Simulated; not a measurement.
# The substitutional impurity Pt_Zn in ZnS (F-43m) at charge 0

Wanted: the geometry of Pt_Zn at charge 0 in ZnS (F-43m), and the states that it brings. We take a cell of 54 host atoms with 1 Zn taken out and 1 Pt put in.

Calculated with an electronic-structure code; plane-wave PAW DFT, r2SCAN; relaxation and single points of a defect supercell.

**1. The starting structure**

The cell holds 54 atoms: 26 Zn, 27 S and 1 Pt. Cell: a = 11.435 Å, b = 11.435 Å, c = 11.435 Å, α = 60.0°, β = 60.0°, γ = 60.0°. It derives from ZnS (space group F-43m). Nearest the centre at fractional (0.667, 0.333, 0.667): Pt47 at 0.00 Å, S22 at 2.33 Å, S40 at 2.33 Å, S24 at 2.33 Å, S28 at 2.33 Å, Zn43 at 3.81 Å, Zn35 at 3.81 Å, Zn11 at 3.81 Å.

Known beforehand: the electronic dielectric constant, 6.09, and the static one, 9.21, computed on the host (DFPT, PBEsol, on the r2SCAN cell), and a cell off the functional's own equilibrium shifts the ionic part.

The cell's shortest repeat is 11.4 Å.

The run is spin-polarised, with the moment locked to 2 μB.

**2. Geometry, r2SCAN**

Each atom starts 0.05 Å or so off its site in a random direction: a symmetric start keeps its symmetry, and would miss off-centre moves and Jahn–Teller distortions. Forces are taken at one point at (¼, ¼, ¼). The moment is locked at 2 μB to get this spin state; other moments, where tried, are runs of their own.

Input file q0_M2.relax/input.yaml:

```yaml
crystal:
  lattice:
    - [0.0, 8.08548368, 8.08548368]
    - [8.08548368, 0.0, 8.08548368]
    - [8.08548368, 8.08548368, 0.0]
  atoms:
    - { symbol: Zn, position: [0.0, 0.0, 0.0] }
    - { symbol: S, position: [0.25, 0.25, 0.25] }
    - { symbol: Zn, position: [0.0, 0.0, 0.33333333] }
    - { symbol: S, position: [0.25, 0.25, 0.58333333] }
    - { symbol: Zn, position: [0.0, 0.0, 0.66666667] }
    - { symbol: S, position: [0.25, 0.25, 0.91666667] }
    - { symbol: Zn, position: [0.0, 0.33333333, 0.0] }
    - { symbol: S, position: [0.25, 0.58333333, 0.25] }
    - { symbol: Zn, position: [0.0, 0.33333333, 0.33333333] }
    - { symbol: S, position: [0.25, 0.58333333, 0.58333333] }
    - { symbol: Zn, position: [0.0, 0.33333333, 0.66666667] }
    - { symbol: S, position: [0.25, 0.58333333, 0.91666667] }
    - { symbol: Zn, position: [0.0, 0.66666667, 0.0] }
    - { symbol: S, position: [0.25, 0.91666667, 0.25] }
    - { symbol: Zn, position: [0.0, 0.66666667, 0.33333333] }
    - { symbol: S, position: [0.25, 0.91666667, 0.58333333] }
    - { symbol: Zn, position: [0.0, 0.66666667, 0.66666667] }
    - { symbol: S, position: [0.25, 0.91666667, 0.91666667] }
    - { symbol: Zn, position: [0.33333333, 0.0, 0.0] }
    - { symbol: S, position: [0.58333333, 0.25, 0.25] }
    - { symbol: Zn, position: [0.33333333, 0.0, 0.33333333] }
    - { symbol: S, position: [0.58333333, 0.25, 0.58333333] }
    - { symbol: Zn, position: [0.33333333, 0.0, 0.66666667] }
    - { symbol: S, position: [0.58333333, 0.25, 0.91666667] }
    - { symbol: Zn, position: [0.33333333, 0.33333333, 0.0] }
    - { symbol: S, position: [0.58333333, 0.58333333, 0.25] }
    - { symbol: Zn, position: [0.33333333, 0.33333333, 0.33333333] }
    - { symbol: S, position: [0.58333333, 0.58333333, 0.58333333] }
    - { symbol: Zn, position: [0.33333333, 0.33333333, 0.66666667] }
    - { symbol: S, position: [0.58333333, 0.58333333, 0.91666667] }
    - { symbol: Zn, position: [0.33333333, 0.66666667, 0.0] }
    - { symbol: S, position: [0.58333333, 0.91666667, 0.25] }
    - { symbol: Zn, position: [0.33333333, 0.66666667, 0.33333333] }
    - { symbol: S, position: [0.58333333, 0.91666667, 0.58333333] }
    - { symbol: Zn, position: [0.33333333, 0.66666667, 0.66666667] }
    - { symbol: S, position: [0.58333333, 0.91666667, 0.91666667] }
    - { symbol: Zn, position: [0.66666667, 0.0, 0.0] }
    - { symbol: S, position: [0.91666667, 0.25, 0.25] }
    - { symbol: Zn, position: [0.66666667, 0.0, 0.33333333] }
    - { symbol: S, position: [0.91666667, 0.25, 0.58333333] }
    - { symbol: Zn, position: [0.66666667, 0.0, 0.66666667] }
    - { symbol: S, position: [0.91666667, 0.25, 0.91666667] }
    - { symbol: Zn, position: [0.66666667, 0.33333333, 0.0] }
    - { symbol: S, position: [0.91666667, 0.58333333, 0.25] }
    - { symbol: Zn, position: [0.66666667, 0.33333333, 0.33333333] }
    - { symbol: S, position: [0.91666667, 0.58333333, 0.58333333] }
    - { symbol: Pt, position: [0.66666667, 0.33333333, 0.66666667] }
    - { symbol: S, position: [0.91666667, 0.58333333, 0.91666667] }
    - { symbol: Zn, position: [0.66666667, 0.66666667, 0.0] }
    - { symbol: S, position: [0.91666667, 0.91666667, 0.25] }
    - { symbol: Zn, position: [0.66666667, 0.66666667, 0.33333333] }
    - { symbol: S, position: [0.91666667, 0.91666667, 0.58333333] }
    - { symbol: Zn, position: [0.66666667, 0.66666667, 0.66666667] }
    - { symbol: S, position: [0.91666667, 0.91666667, 0.91666667] }
  host:
    repeats: [3, 3, 3]
    atoms:
      - { symbol: Zn, position: [0.0, 0.0, 0.0] }
      - { symbol: S, position: [0.75, 0.75, 0.75] }
basis:
  ecutwfc: 500
  xc_grid: 2
hamiltonian:
  xc: r2scan
  pseudopotentials: { kind: paw, paw: { folder: soft_1 } }
kpoints:
  mp_grid: { grid: [1, 1, 1], shift: [0.25, 0.25, 0.25] }
magnetization:
  spin_polarized: true
  initial_magnetization: 2
  spin_locking: { lock_magnetization: hard }
scf:
  occupations: { method: fixed }
  max_iter: 60
output:
  forces: true
  charged_corrections:
    epsilon: 6.09
    static_epsilon: 9.21
    defect_position: [0.666667, 0.333333, 0.666667]
relax:
  f_tol: 0.02
  max_steps: 80
  random_displacement: { amplitude: 0.05, seed: 2994 }
checkpoint:
  write: "../q0_M2.relax.run"
  compress: false
  write_wavefunctions: true
  write_every: 100000
```

Started as:

```console
$ dft run input.yaml --threads 4 --pin off --max-ram 15073MiB --backend cpu --events-out ev --progress --plain --runs-dir out
```

Numbers of over 12 decimals in the logs are rounded to 6 here.

Output:

```text
[... repeated set-up lines and file paths are left out, and long positions are rounded to six places ...]
Warning: This run holds its total moment fixed (magnetization.spin_locking.lock_magnetization: hard) and mixes its density by anderson or broyden (scf.mixing.algorithm, typed or taken by auto). [...]
Engine: dft, aarch64-unknown-linux-gnu
Pseudopotentials: kind: paw
Pseudopotential: Zn, paw, valence charge 12, recommended cutoff 500 eV (meta_gga), soft_1/Zn.paw
Pseudopotential: S, paw, valence charge 6, recommended cutoff 500 eV (meta_gga), soft_1/S.paw
Pseudopotential: Pt, paw, valence charge 18, recommended cutoff 500 eV (meta_gga), soft_1/Pt.paw
Functional definition: r2SCAN
  parameter k0 = 0.174
  parameter k1 = 0.065
  parameter a1 = 4.9479
  exchange = r2scan_x(k0 = k0, k1 = k1, a1 = a1)
  correlation = r2scan_c
Crystal: 54 atoms, lattice volume = 1057.178 Å³
Basis set: ecut = 500 eV, 26813 PW (Γ), exchange–correlation on 180×180×180 points (8 copies of the dense FFT grid, shifted against one another)
Bands: 301, of which v1, the nominal top of the filled ones, is band 246 counted from 1 (245 counted from 0)
Symmetry: 1 space group operations
k-points: 1
Non-local potential: Zn, projectors of the file, l = 0: 2, l = 1: 2, l = 2: 3, l = 3: 1
Non-local potential: S, projectors of the file, l = 0: 2, l = 1: 2, l = 2: 1
Non-local potential: Pt, projectors of the file, l = 0: 3, l = 1: 2, l = 2: 2, l = 3: 1
PAW form: soft (Blöchl's): semilocal exchange-correlation on the pseudo side does not see the compensation charge
PAW frozen core: Zn, regenerated for the run's functional (the file was generated under x = pbe(κ = 0.804, μ = 0.219515), c = pbe(β = 0.066725))
PAW frozen core: S, regenerated for the run's functional (the file was generated under x = pbe(κ = 0.804, μ = 0.219515), c = pbe(β = 0.066725))
PAW frozen core: Pt, regenerated for the run's functional (the file was generated under x = pbe(κ = 0.804, μ = 0.219515), c = pbe(β = 0.066725))
PAW one-centre angular grid: Zn, 590 points (default); XC on 160 Gauss nodes
PAW one-centre angular grid: S, 302 points (default); XC on 160 Gauss nodes
PAW one-centre angular grid: Pt, 590 points (default); XC on 160 Gauss nodes
Initial density: superposition of atomic densities (chi_scale 0.1, normalization cell, long waves kept (reshape's long-wave potential 0.19 eV rms))
Starting moments: Σ|m| = 2 μB on 54 of 54 sites
Initial wavefunctions: pseudopotential atomic-orbital guess
Functional: x = r2scan, c = r2scan; τ floored in thin density (d = 2e-4 eV/Å³)
SCF iter   1: F=—  HF=-123511.982443 eV  |F-HF|=—  |Δ(HF+E_count)|=         —  Δρ=3.34e-2 (↑2.52e-2 ↓3.34e-2)  dr2=2.61e1  dr2_τ=2.69e-1  dr2_m=6.16e-1  M=2.000 μB ∫|m|=2.087 μB  β_m=1.20  ethr=3.10e-3  ⟨swp⟩=5.0  Hψ=2222  notcnv=0  defer=92
preconditioner: auto → Resta (q_TF=auto, 2.402 Å⁻¹)  ε∞=5.5  [insulator: Δε(μ)=0.210 eV  Ē_g=11.828 eV  n_scr=258 (ndim 8)  ℏωp=25.1 eV  f_vac=0.000  ε∞_Penn≈5.5]
spin=Collinear: Resta preconditioning applied to the charge; magnetization (m = ρ↑ − ρ↓) channel mixes plain (no charge-response kernel on spin).
SCF iter   2: F=—  HF=-123509.634650 eV  |F-HF|=—  |Δ(HF+E_count)|=    2.35e0  Δρ=1.64e-2 (↑1.64e-2 ↓1.55e-2)  dr2=7.83e0  dr2_τ=5.04e-2  dr2_m=1.24e-2  M=2.000 μB ∫|m|=2.204 μB  β_m=1.20  ethr=3.10e-3  ⟨swp⟩=2.5  Hψ=1163  notcnv=0  defer=100  κ⁻¹=1.0e0(r=1)
SCF iter   3: F=—  HF=-123509.397907 eV  |F-HF|=—  |Δ(HF+E_count)|=   2.37e-1  Δρ=7.88e-3 (↑7.56e-3 ↓7.88e-3)  dr2=2.00e0  dr2_τ=8.51e-3  dr2_m=8.39e-3  M=2.000 μB ∫|m|=2.210 μB  β_m=1.20  ethr=1.59e-3  ⟨swp⟩=2.5  Hψ=670  notcnv=0  defer=106  κ⁻¹=6.3e-2(r=2)
SCF iter   4: F=—  HF=-123509.370291 eV  |F-HF|=—  |Δ(HF+E_count)|=   2.76e-2  Δρ=3.60e-3 (↑3.60e-3 ↓3.52e-3)  dr2=4.94e-1  dr2_τ=2.31e-3  dr2_m=4.73e-3  M=2.000 μB ∫|m|=2.227 μB  β_m=1.20  ethr=4.07e-4  ⟨swp⟩=2.5  Hψ=1155  notcnv=0  defer=106  κ⁻¹=2.0e-2(r=3)
SCF iter   5: F=—  HF=-123509.450920 eV  |F-HF|=—  |Δ(HF+E_count)|=   8.06e-2  Δρ=1.62e-3 (↑1.61e-3 ↓1.62e-3)  dr2=8.25e-2  dr2_τ=1.46e-3  dr2_m=3.02e-3  M=2.000 μB ∫|m|=2.224 μB  β_m=1.20  ethr=1.01e-4  ⟨swp⟩=2.5  Hψ=1001  notcnv=0  defer=106  κ⁻¹=4.8e-3(r=4)
SCF iter   6: F=—  HF=-123509.459754 eV  |F-HF|=—  |Δ(HF+E_count)|=   8.83e-3  Δρ=1.28e-3 (↑1.26e-3 ↓1.28e-3)  dr2=4.74e-2  dr2_τ=1.77e-4  dr2_m=1.95e-5  M=2.000 μB ∫|m|=2.217 μB  β_m=1.20  ethr=1.68e-5  ⟨swp⟩=2.0  Hψ=999  notcnv=0  defer=106  κ⁻¹=5.9e-4(r=5)
SCF iter   7: F=—  HF=-123509.467231 eV  |F-HF|=—  |Δ(HF+E_count)|=   7.48e-3  Δρ=3.90e-4 (↑3.90e-4 ↓3.71e-4)  dr2=5.28e-3  dr2_τ=7.93e-5  dr2_m=1.23e-4  M=2.000 μB ∫|m|=2.206 μB  β_m=1.20  ethr=9.64e-6  ⟨swp⟩=2.5  Hψ=1001  notcnv=0  defer=106  κ⁻¹=1.3e-4(r=6)
SCF iter   8: F=—  HF=-123509.467856 eV  |F-HF|=—  |Δ(HF+E_count)|=   6.25e-4  Δρ=2.24e-4 (↑2.19e-4 ↓2.24e-4)  dr2=1.34e-3  dr2_τ=8.89e-6  dr2_m=5.19e-6  M=2.000 μB ∫|m|=2.211 μB  β_m=1.20  ethr=1.07e-6  ⟨swp⟩=2.0  Hψ=750  notcnv=0  defer=106  κ⁻¹=3.2e-5(r=7)
SCF iter   9: F=—  HF=-123509.468562 eV  |F-HF|=—  |Δ(HF+E_count)|=   7.06e-4  Δρ=1.10e-4 (↑1.06e-4 ↓1.10e-4)  dr2=4.20e-4  dr2_τ=3.74e-6  dr2_m=2.97e-6  M=2.000 μB ∫|m|=2.215 μB  β_m=1.20  ethr=2.72e-7  ⟨swp⟩=2.0  Hψ=962  notcnv=0  defer=106  κ⁻¹=1.1e-5(r=8)
SCF iter  10: F=—  HF=-123509.469065 eV  |F-HF|=—  |Δ(HF+E_count)|=   5.03e-4  Δρ=7.75e-5 (↑7.48e-5 ↓7.75e-5)  dr2=1.46e-4  dr2_τ=5.18e-7  dr2_m=8.05e-7  M=2.000 μB ∫|m|=2.214 μB  β_m=1.20  ethr=8.54e-8  ⟨swp⟩=2.0  Hψ=993  notcnv=0  defer=106  κ⁻¹=9.5e-6(r=8)
SCF iter  11: F=—  HF=-123509.469057 eV  |F-HF|=—  |Δ(HF+E_count)|=   7.59e-6  Δρ=6.15e-5 (↑6.04e-5 ↓6.15e-5)  dr2=1.06e-4  dr2_τ=3.71e-7  dr2_m=3.50e-7  M=2.000 μB ∫|m|=2.214 μB  β_m=1.20  ethr=2.97e-8  ⟨swp⟩=1.0  Hψ=505  notcnv=0  defer=106  κ⁻¹=1.5e-6(r=8)
SCF iter  12: F=—  HF=-123509.468992 eV  |F-HF|=—  |Δ(HF+E_count)|=   6.50e-5  Δρ=1.67e-5 (↑1.67e-5 ↓1.51e-5)  dr2=5.63e-6  dr2_τ=7.73e-8  dr2_m=2.76e-7  M=2.000 μB ∫|m|=2.213 μB  β_m=1.20  ethr=2.03e-9  ⟨swp⟩=3.0  Hψ=2513  notcnv=0  κ⁻¹=9.4e-7(r=8)
SCF iter  13: F=-123509.469000 eV  HF=-123509.468996 eV  |F-HF|=4.00e-6  |Δ(HF+E_count)|=   3.58e-6  Δρ=9.97e-6 (↑9.27e-6 ↓9.97e-6)  dr2=1.50e-6  dr2_τ=1.06e-8  dr2_m=1.20e-8  M=2.000 μB ∫|m|=2.213 μB  ethr=1.14e-9  ⟨swp⟩=4.0  Hψ=1598  notcnv=0
SCF 1 converged in 13 iterations: F = -123509.469000 eV  dr2 = 1.50e-6
  greatest PAW one-centre occupation: 1.000 electrons in one spin orbital (limit 2), on the Pt atom at site 46 (counted from 0), in its partial waves of l = 0
[...]
SCF iter   1: F=—  HF=-123510.136761 eV  |F-HF|=—  |Δ(HF+E_count)|=         —  Δρ=2.53e-4 (↑1.59e-4 ↓2.53e-4)  dr2=6.97e-4  dr2_τ=1.99e-3  dr2_m=1.06e-4  M=2.000 μB ∫|m|=2.236 μB  β_m=1.20  ethr=1.40e-6  ⟨swp⟩=5.0  Hψ=1550  notcnv=0  defer=106
SCF iter   2: F=—  HF=-123510.141624 eV  |F-HF|=—  |Δ(HF+E_count)|=   4.86e-3  Δρ=1.41e-4 (↑1.35e-4 ↓1.41e-4)  dr2=2.80e-4  dr2_τ=3.05e-6  dr2_m=5.49e-6  M=2.000 μB ∫|m|=2.236 μB  β_m=1.20  ethr=1.42e-7  ⟨swp⟩=2.5  Hψ=1157  notcnv=0  defer=106  κ⁻¹=1.0e0(r=1)
SCF iter   3: F=—  HF=-123510.141680 eV  |F-HF|=—  |Δ(HF+E_count)|=   5.57e-5  Δρ=1.04e-4 (↑9.64e-5 ↓1.04e-4)  dr2=1.52e-4  dr2_τ=1.62e-6  dr2_m=7.28e-7  M=2.000 μB ∫|m|=2.236 μB  β_m=1.20  ethr=5.69e-8  ⟨swp⟩=2.5  Hψ=995  notcnv=0  defer=103  κ⁻¹=1.2e-2(r=2)
SCF iter   4: F=—  HF=-123510.141712 eV  |F-HF|=—  |Δ(HF+E_count)|=   3.26e-5  Δρ=3.38e-5 (↑3.38e-5 ↓2.45e-5)  dr2=1.83e-5  dr2_τ=2.69e-7  dr2_m=5.52e-7  M=2.000 μB ∫|m|=2.236 μB  β_m=1.20  ethr=3.08e-8  ⟨swp⟩=2.0  Hψ=995  notcnv=0  defer=99  κ⁻¹=2.1e-3(r=3)
SCF iter   5: F=—  HF=-123510.142437 eV  |F-HF|=—  |Δ(HF+E_count)|=   7.25e-4  Δρ=1.17e-5 (↑1.17e-5 ↓9.18e-6)  dr2=4.66e-6  dr2_τ=3.35e-8  dr2_m=1.93e-7  M=2.000 μB ∫|m|=2.236 μB  β_m=1.20  ethr=3.71e-9  ⟨swp⟩=2.0  Hψ=995  notcnv=0  defer=99  κ⁻¹=8.9e-4(r=4)
SCF iter   6: F=—  HF=-123510.142439 eV  |F-HF|=—  |Δ(HF+E_count)|=   1.04e-6  Δρ=6.76e-6 (↑6.13e-6 ↓6.76e-6)  dr2=1.93e-6  dr2_τ=1.12e-8  dr2_m=1.49e-8  M=2.000 μB ∫|m|=2.236 μB  β_m=1.20  ethr=9.48e-10  ⟨swp⟩=2.0  Hψ=995  notcnv=0  defer=99  κ⁻¹=2.5e-4(r=5)
SCF iter   7: F=—  HF=-123510.142439 eV  |F-HF|=—  |Δ(HF+E_count)|=   1.37e-7  Δρ=4.57e-6 (↑4.57e-6 ↓3.17e-6)  dr2=5.23e-7  dr2_τ=4.69e-9  dr2_m=1.30e-8  M=2.000 μB ∫|m|=2.236 μB  β_m=1.20  ethr=3.91e-10  ⟨swp⟩=2.0  Hψ=995  notcnv=0  defer=99  κ⁻¹=5.7e-5(r=6)
SCF iter   8: F=—  HF=-123510.142439 eV  |F-HF|=—  |Δ(HF+E_count)|=   1.52e-7  Δρ=1.64e-6 (↑1.64e-6 ↓1.30e-6)  dr2=7.52e-8  dr2_τ=1.78e-9  dr2_m=6.90e-9  M=2.000 μB ∫|m|=2.236 μB  β_m=1.20  ethr=2.03e-11  ⟨swp⟩=2.5  Hψ=2061  notcnv=0  κ⁻¹=2.5e-5(r=7)
SCF iter   9: F=-123510.142439 eV  HF=-123510.142439 eV  |F-HF|=6.69e-9  |Δ(HF+E_count)|=   4.15e-8  Δρ=1.13e-6 (↑8.51e-7 ↓1.13e-6)  dr2=2.88e-8  dr2_τ=2.99e-10  dr2_m=1.32e-9  M=2.000 μB ∫|m|=2.236 μB  ethr=1.53e-11  ⟨swp⟩=4.0  Hψ=1667  notcnv=0
SCF 7 converged in 9 iterations: F = -123510.142439 eV  dr2 = 2.88e-8
relax step   7: F+E_penalty+E_count = -123510.14243887 eV  Δ(F+E_penalty+E_count) = -5.179e-4 eV  max|allowed force component| = 1.326e-2 eV/Å  Δτ_max = 0.0077 Å  (9 SCF iters, accepted)
NSCF: frozen V_eff on 1 k-points
the band table was solved once a step of the walk had ended and its energy, with any forces and stress, was formed, with the checks that follow a solve (2658 applications of the Hamiltonian). They found nothing against the state; [...]
iter 1 solved again at ethr=5.91e-12 eV; its pass at ethr=3.10e-3 eV (dr2=2.91e-8 eV) is discarded
SCF iter   1: F=—  HF=-123510.142439 eV  |F-HF|=—  |Δ(HF+E_count)|=         —  Δρ=1.13e-6 (↑8.51e-7 ↓1.13e-6)  dr2=2.88e-8  dr2_τ=2.99e-10  dr2_m=1.33e-9  M=2.000 μB ∫|m|=2.236 μB  β_m=1.20  ethr=5.91e-12  ⟨swp⟩=1.0  Hψ=1678  notcnv=0
SCF iter   2: F=-123510.142439 eV  HF=-123510.142439 eV  |F-HF|=4.00e-9  |Δ(HF+E_count)|=   7.14e-9  Δρ=8.25e-7 (↑6.85e-7 ↓8.25e-7)  dr2=1.86e-8  dr2_τ=1.11e-10  dr2_m=2.26e-10  M=2.000 μB ∫|m|=2.236 μB  ethr=5.86e-12  ⟨swp⟩=3.0  Hψ=1594  notcnv=0
SCF 8 converged in 2 iterations: F = -123510.142439 eV  dr2 = 1.86e-8
NSCF: frozen V_eff on 1 k-points
the band table was solved once a step of the walk had ended and its energy, with any forces and stress, was formed, with the checks that follow a solve (1819 applications of the Hamiltonian). They found nothing against the state; [...]
SCF converged after 2 iterations
Stability not checked: this state was not tested for a lower state beside it, because the mixer in use, unlike msr1, does not test its closes by its own steps (another_mixer; see scf.mixing.algorithm and scf.lower_state_search)
Magnetization: 2.0000 μB (247.0000 up, 245.0000 down)
Absolute magnetization: 2.2418 μB (∫|ρ↑−ρ↓|, with the PAW one-centre terms)
Spin contamination: 0.0101 ħ² per cell (⟨S²⟩ above its minimum at these occupations)
Per-site moments (μB) at R_I (Å): [(6.767306396803307e-5, 0.959562), (0.026314, 0.961641), (8.097021211452135e-5, 0.959193), [... 51 left out ...]
Free energy (F): -123510.142439 eV
Harris-Foulkes:  -123510.142439 eV  (|F-HF|=4.00e-9)
Internal energy: -123510.142439 eV  (E = F + TS)
E sigma→0 (E₀):  -123510.142439 eV
Fermi energy:    6.428889 (↑ 6.255383, ↓ 6.428889) eV
--- Per-component energies (eV) ---
  E_band       = -391.631513
  E_kinetic    = 7260.787459
  E_local      = -61718.335840  (includes V_loc(G=0)·N_el)
  E_nonlocal   = 22620.817102
  E_hartree    = 23618.422485
  E_xc         = -4307.707554
  E_vxc        = -4042.828617  (∫ρ·V_xc dr)
  E_paw        = -75995.780005  (= ΣΔE_a)
  E_vpaw       = -11950.522344  (= ΣTr[D̂ρ^β])
  E_aug_tail   = 0.002523  (compensation charges beyond the density's cutoff)
  E_vtau       = 201.603140  (kinetic-family band-sum trace: ∫τ·v_τ [+ j·A + Jᵃ·Aᵃ] dr)
  E_ewald      = -34980.405252
  E_core_change = -7.943357  (= ΣΔE_core)
  E_smearing   = -0.000000  (= −TS)
  E_closure    = -0.000000  (closes the sum)
  Σ components = -123510.142439   (vs F -123510.142439, Δ=0.00e0)
--- Forces (eV/Å), atoms counted from 1 ---
  atom   1  Zn     0.00074327    -0.00172676     0.00150203
  atom   2  S      0.00079412    -0.00016416    -0.00012306
  [... 8 atoms left out ...]
  atom  11  Zn    -0.00134768    -0.00119444    -0.00113128
  [... 10 atoms left out ...]
  atom  22  S      0.00131254     0.00381890     0.00173907
  [... 1 atom left out ...]
  atom  24  S     -0.00505194    -0.00480561     0.01163504
  atom  25  Zn     0.00089722    -0.00153795    -0.00063279
  [... 2 atoms left out ...]
  atom  28  S      0.00320534     0.01218003    -0.00323226
  [... 6 atoms left out ...]
  atom  35  Zn    -0.00117288    -0.00266353    -0.00026949
  [... 4 atoms left out ...]
  atom  40  S      0.01324749    -0.00068775    -0.00245722
  [... 2 atoms left out ...]
  atom  43  Zn     0.00300943     0.00177042    -0.00060388
  [... 3 atoms left out ...]
  atom  47  Pt     0.00507886     0.00693881     0.00249306
  [... 5 atoms left out ...]
  atom  53  Zn     0.00072273    -0.00319861    -0.00022415
  [... 1 atom left out ...]
  max |Σ_I F_I| component: 8.10e-4 eV/Å
--- Band table (eV) ---
  k-point 0 ↑: bands = ["-93.9666", "-47.6774", "-47.6744", "-47.4839", [... 293 left out ...] "12.8880", "13.1114", "13.1118", "13.2311"]
  k-point 0 ↓: bands = ["-93.3091", "-46.8003", "-46.7995", "-46.7937", [... 293 left out ...] "12.9568", "13.1226", "13.1230", "13.2416"]
--- Relaxed structure (7 steps of the walk, 6 accepted, 0 SCFs on fresh bases) ---
  F+E_penalty+E_count = -123510.14243887 eV   max|allowed force component| = 1.326e-2 eV/Å
  atoms:
    - { symbol: Zn, position: [0.000160, 0.001721, 0.000673] }
    - { symbol: S, position: [0.249278, 0.250900, 0.249770] }
    [... 8 atoms left out ...]
    - { symbol: Zn, position: [-0.001689, 0.335930, 0.668918] }
    [... 10 atoms left out ...]
    - { symbol: S, position: [0.574612, 0.242280, 0.575428] }
    [... 1 atom left out ...]
    - { symbol: S, position: [0.586732, 0.254173, 0.914663] }
    - { symbol: Zn, position: [0.335917, 0.334310, -0.001324] }
    [... 2 atoms left out ...]
    - { symbol: S, position: [0.586835, 0.581691, 0.587178] }
    [... 6 atoms left out ...]
    - { symbol: Zn, position: [0.335988, 0.665537, 0.667453] }
    [... 4 atoms left out ...]
    - { symbol: S, position: [0.914388, 0.254216, 0.587243] }
    [... 2 atoms left out ...]
    - { symbol: Zn, position: [0.668403, 0.335804, -0.001343] }
    [... 3 atoms left out ...]
    - { symbol: Pt, position: [0.659117, 0.326379, 0.659200] }
    [... 5 atoms left out ...]
    - { symbol: Zn, position: [0.668453, 0.665686, 0.668908] }
    [... 1 atom left out ...]
```

Elapsed: 9.2 min, on 4 threads of Arm Neoverse V1, shared host; peak memory 5 GiB; 37 min of CPU time.

Step by step:

```csv
step,energy less that of the first step (eV),largest force component (eV/Å)
1,0.0000,0.8062
2,-0.4902,0.4007
3,-0.6110,0.3750
4,-0.6657,0.0881
5,-0.6637,0.1256
6,-0.6729,0.0430
7,-0.6734,0.0133
```

Relaxation step 5 was tried and not accepted.

The atoms that moved most (Å, from the sites as typed, ahead of the random displacement, the mean shift of all atoms taken out):

```csv
atom,dx,dy,dz,length
S22,-0.135,-0.137,-0.138,0.237
Pt47,-0.126,-0.124,-0.122,0.215
Zn29,0.003,-0.044,-0.046,0.064
Zn41,-0.044,0.001,-0.045,0.063
Zn45,-0.044,-0.044,0.001,0.062
S40,0.057,0.011,0.011,0.059
S28,0.009,0.057,0.010,0.058
S24,0.008,0.009,0.056,0.058
```

The largest force component ends at 0.0133 eV/Å, within the tolerance of 0.02 eV/Å. The energy fell by 0.67 eV, counted from the randomly displaced start.

Neighbours of Pt47 at the end:

```csv
atom,distance (Å)
S22,2.356
S40,2.397
S28,2.397
S24,2.399
Zn45,3.699
Zn41,3.701
Zn29,3.703
Zn9,3.791
Zn51,3.792
Zn5,3.792
Zn35,3.793
Zn37,3.794
Zn25,3.795
```

(Continued in part 2 of 2.)

[Logs are printed without paths, hosts, clocks, repeated set-up lines and the standing remarks that a program may print on its own settings, such as how far it seeks lower states.]

[Hosts, paths, dates, database ids (printed as entryN), source tags and the programs' standing remarks are cut or masked in the printed files.]

[A defect's name tells the site on which it was built; relaxed atoms can leave that site.]

[For some hosts the program warned that the k-mesh of the response run may be too coarse for force constants and the static dielectric constant; such warnings are not shown here.]
